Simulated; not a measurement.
Below: the absorbance of the free sheet against photon energy of MnH2O2 (model structure).

Method: DFT, PBE+U, plane-wave PAW, default files, scalar-relativistic, independent-particle optical response without local fields. Settings: response mesh 12×12×1, line width 0.1 eV, cutoff 420 eV, Gaussian occupations, smearing width 0.02 eV, geometry relaxed, collinear spin, starting moments 4 0 0 0 0 μB. The run is spin-polarised, with a total moment of 5.00 μB a cell (absolute 5.00). Values taken over the cell's volume include its vacuum. The program's warnings: optics gap not shown off mesh and slab cell height set. Excitons and phonon-assisted transitions are missing, and so are local fields.

The absorbance of the free sheet, E ∥ x or y has structure finer than the step of the table below, so its rows give means over 1 eV, whole bins alone (the curve runs from 0 to 20 eV). Peaks (eV: height): 8.2: 6.02, 8.7: 5.60, 11.8: 6.70, 12.7: 7.14, 14.1: 6.89, 17.9: 4.97.

Table of absorbance of the free sheet, E ∥ x or y by photon energy; means over each step:

photon energy (eV), absorbance of the free sheet, E ∥ x or y (%) and a bar:
```
        1       0.00 
        2       0.18 #
        3       0.36 ##
        4       1.30 ######
        5       1.18 ######
        6       1.63 ########
        7       3.54 #################
        8       5.08 ########################
        9       4.70 ######################
       10       3.58 #################
       11       4.59 ######################
       12       6.12 #############################
       13       6.32 ##############################
       14       6.09 #############################
       15       5.55 ##########################
       16       4.78 #######################
       17       4.13 ####################
       18       4.59 ######################
       19       4.06 ###################
```

**Question.** Read off the main features.

Light drives vertical transitions, so the absorption sets in only above the least direct gap, 1.54 eV, apart from the broadening. Distinct peaks of the absorbance of the free sheet, E ∥ x or y stand at 8.25, 8.70, 11.80, 12.70 and 14.05 eV; the one at 12.7 eV is strongest. It passes 3 % of its top at 2.2 eV.

Measured cost: 84 s on 4 threads of Intel Xeon Platinum 8488C (Sapphire Rapids), shared host (SCF and optical response, PBE+U, spin-polarised, MnH2O2, 5 atoms, k-mesh 9×9×1, cutoff 420 eV, dense mesh 12×12×1).

[Logs are printed without paths, hosts, clocks, repeated set-up lines and the standing remarks that a program may print on its own settings, such as how far it seeks lower states.]

[Hosts, paths, dates, database ids (printed as entryN), source tags and the programs' standing remarks are cut or masked in the printed files.]
